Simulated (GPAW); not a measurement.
Consider Cd2TeSe (P3m1).

```xyz
4
Lattice="4.4913 0.0000 0.0000 -2.2456 3.8896 0.0000 0.0000 0.0000 7.3413" Properties=species:S:1:pos:R:3 pbc="T T T"
Te    0.0000    0.0000    4.6095
Cd    0.0000    0.0000    0.1109
Cd    2.2456    1.2965    3.5510
Se    2.2456    1.2965    0.8906
```

Absorber: atom 1, with 3 Cd at 2.80 Å and 1 Cd at 2.84 Å (tetrahedral, site symmetry 3m). Method: GPAW, LDA, excited-electron core hole (neutral cell), 12-atom cell with 7.8 Å between holes, 3×3×3 k points, dipole transitions, Gaussian full width 9.89 eV.

Question: Where do the maxima of the Te K edge fall?

Main maxima up to 27 eV above the zero (height): 5.6 eV (1.10). A K edge sees empty p states on the absorber. 

The Te K spectrum (energy from the lowest empty level; intensity scaled to a mean of 1 over the first 20 eV; polarised curves are means over the symmetry-equivalent atoms):

| E (eV) | isotropic | ε ⊥ c | ε ∥ c |
| --- | --- | --- | --- |
| -2.0 | 0.45 | 0.45 | 0.47 |
| -1.5 | 0.51 | 0.51 | 0.53 |
| -1.0 | 0.58 | 0.57 | 0.59 |
| -0.5 | 0.64 | 0.63 | 0.66 |
| 0.0 | 0.70 | 0.69 | 0.72 |
| 0.5 | 0.76 | 0.75 | 0.78 |
| 1.0 | 0.82 | 0.81 | 0.84 |
| 1.5 | 0.88 | 0.87 | 0.90 |
| 2.0 | 0.93 | 0.92 | 0.95 |
| 2.5 | 0.97 | 0.96 | 0.99 |
| 3.0 | 1.01 | 1.00 | 1.03 |
| 3.5 | 1.04 | 1.03 | 1.06 |
| 4.0 | 1.06 | 1.06 | 1.08 |
| 4.5 | 1.08 | 1.07 | 1.09 |
| 5.0 | 1.09 | 1.09 | 1.10 |
| 5.5 | 1.10 | 1.09 | 1.11 |
| 6.0 | 1.10 | 1.09 | 1.10 |
| 6.5 | 1.09 | 1.09 | 1.10 |
| 7.0 | 1.08 | 1.08 | 1.09 |
| 7.5 | 1.07 | 1.07 | 1.07 |
| 8.0 | 1.06 | 1.06 | 1.06 |
| 8.5 | 1.04 | 1.04 | 1.05 |
| 9.0 | 1.03 | 1.03 | 1.03 |
| 9.5 | 1.02 | 1.02 | 1.02 |
| 10.0 | 1.01 | 1.01 | 1.01 |
| 10.5 | 1.00 | 1.00 | 1.00 |
| 11.0 | 0.99 | 0.99 | 0.99 |
| 11.5 | 0.98 | 0.98 | 0.98 |
| 12.0 | 0.98 | 0.98 | 0.98 |
| 12.5 | 0.98 | 0.98 | 0.97 |
| 13.0 | 0.97 | 0.98 | 0.97 |
| 13.5 | 0.98 | 0.98 | 0.97 |
| 14.0 | 0.98 | 0.98 | 0.97 |
| 14.5 | 0.98 | 0.99 | 0.97 |
| 15.0 | 0.98 | 0.99 | 0.97 |
| 15.5 | 0.99 | 0.99 | 0.97 |
| 16.0 | 0.99 | 1.00 | 0.97 |
| 16.5 | 1.00 | 1.00 | 0.98 |
| 17.0 | 1.00 | 1.01 | 0.98 |
| 17.5 | 1.00 | 1.01 | 0.99 |
| 18.0 | 1.01 | 1.02 | 0.99 |
| 18.5 | 1.01 | 1.02 | 1.00 |
| 19.0 | 1.02 | 1.02 | 1.00 |
| 19.5 | 1.02 | 1.02 | 1.01 |
| 20.0 | 1.02 | 1.02 | 1.02 |
| 20.5 | 1.03 | 1.02 | 1.03 |
| 21.0 | 1.03 | 1.02 | 1.04 |
| 21.5 | 1.03 | 1.02 | 1.05 |
| 22.0 | 1.03 | 1.03 | 1.05 |
| 22.5 | 1.04 | 1.03 | 1.06 |
| 23.0 | 1.04 | 1.03 | 1.07 |
| 23.5 | 1.05 | 1.03 | 1.07 |
| 24.0 | 1.05 | 1.04 | 1.08 |
| 24.5 | 1.05 | 1.04 | 1.08 |
| 25.0 | 1.06 | 1.04 | 1.09 |
| 25.5 | 1.06 | 1.05 | 1.09 |
| 26.0 | 1.07 | 1.05 | 1.09 |
| 26.5 | 1.07 | 1.06 | 1.09 |
| 27.0 | 1.07 | 1.06 | 1.08 |
| 27.5 | 1.07 | 1.07 | 1.08 |
| 28.0 | 1.07 | 1.07 | 1.08 |
| 28.5 | 1.07 | 1.07 | 1.07 |
| 29.0 | 1.07 | 1.07 | 1.06 |
| 29.5 | 1.06 | 1.07 | 1.05 |
| 30.0 | 1.06 | 1.06 | 1.04 |
| 30.5 | 1.05 | 1.06 | 1.03 |
| 31.0 | 1.03 | 1.05 | 1.01 |
| 31.5 | 1.02 | 1.03 | 0.99 |
| 32.0 | 1.00 | 1.02 | 0.97 |

The script folds with a Gaussian, whereas the core hole's own line is a Lorentzian, so the onset is too steep and the first peak too high. The unit cell's mesh shows no gap over 0.35 eV. That is right for a metallic compound; for a small-gap or correlated insulator it would be the fault of the functional or of the assumed magnetic order, and the hole would be screened too well. The structure is a computed Materials Project entry and may be a hypothetical form.

Run times and hardware (GPAW, LDA, Cd2TeSe, cutoff 430 eV), all on 4 MPI ranks of Arm Neoverse N1, shared host:

| run | atoms | k-mesh | spectrum's k-mesh | empty bands | core hole | wall time |
| --- | --- | --- | --- | --- | --- | --- |
| SCF | 4 | 6×6×4 | – | – | – | 29 s |
| core-level spectrum | 12 | 3×3×3 | 3×3×3 | 231 | XCH | 13 min |

[Banner, clock and machine lines of the logs are left out without a mark of their own.]

[Logs are printed without paths, hosts, clocks, repeated set-up lines and the standing remarks that a program may print on its own settings, such as how far it seeks lower states.]

[Hosts, paths, dates, database ids (printed as entryN), source tags and the programs' standing remarks are cut or masked in the printed files.]

[Lists of maxima count a maximum above −3 eV only where it reaches 4 % of the highest in the window and stands out from its surroundings by 2 % of it (1.5 % where it reaches 55 %); shoulders and weaker maxima are passed over, and of the rest the first, up to two pre-edge ones and the few strongest are named.]
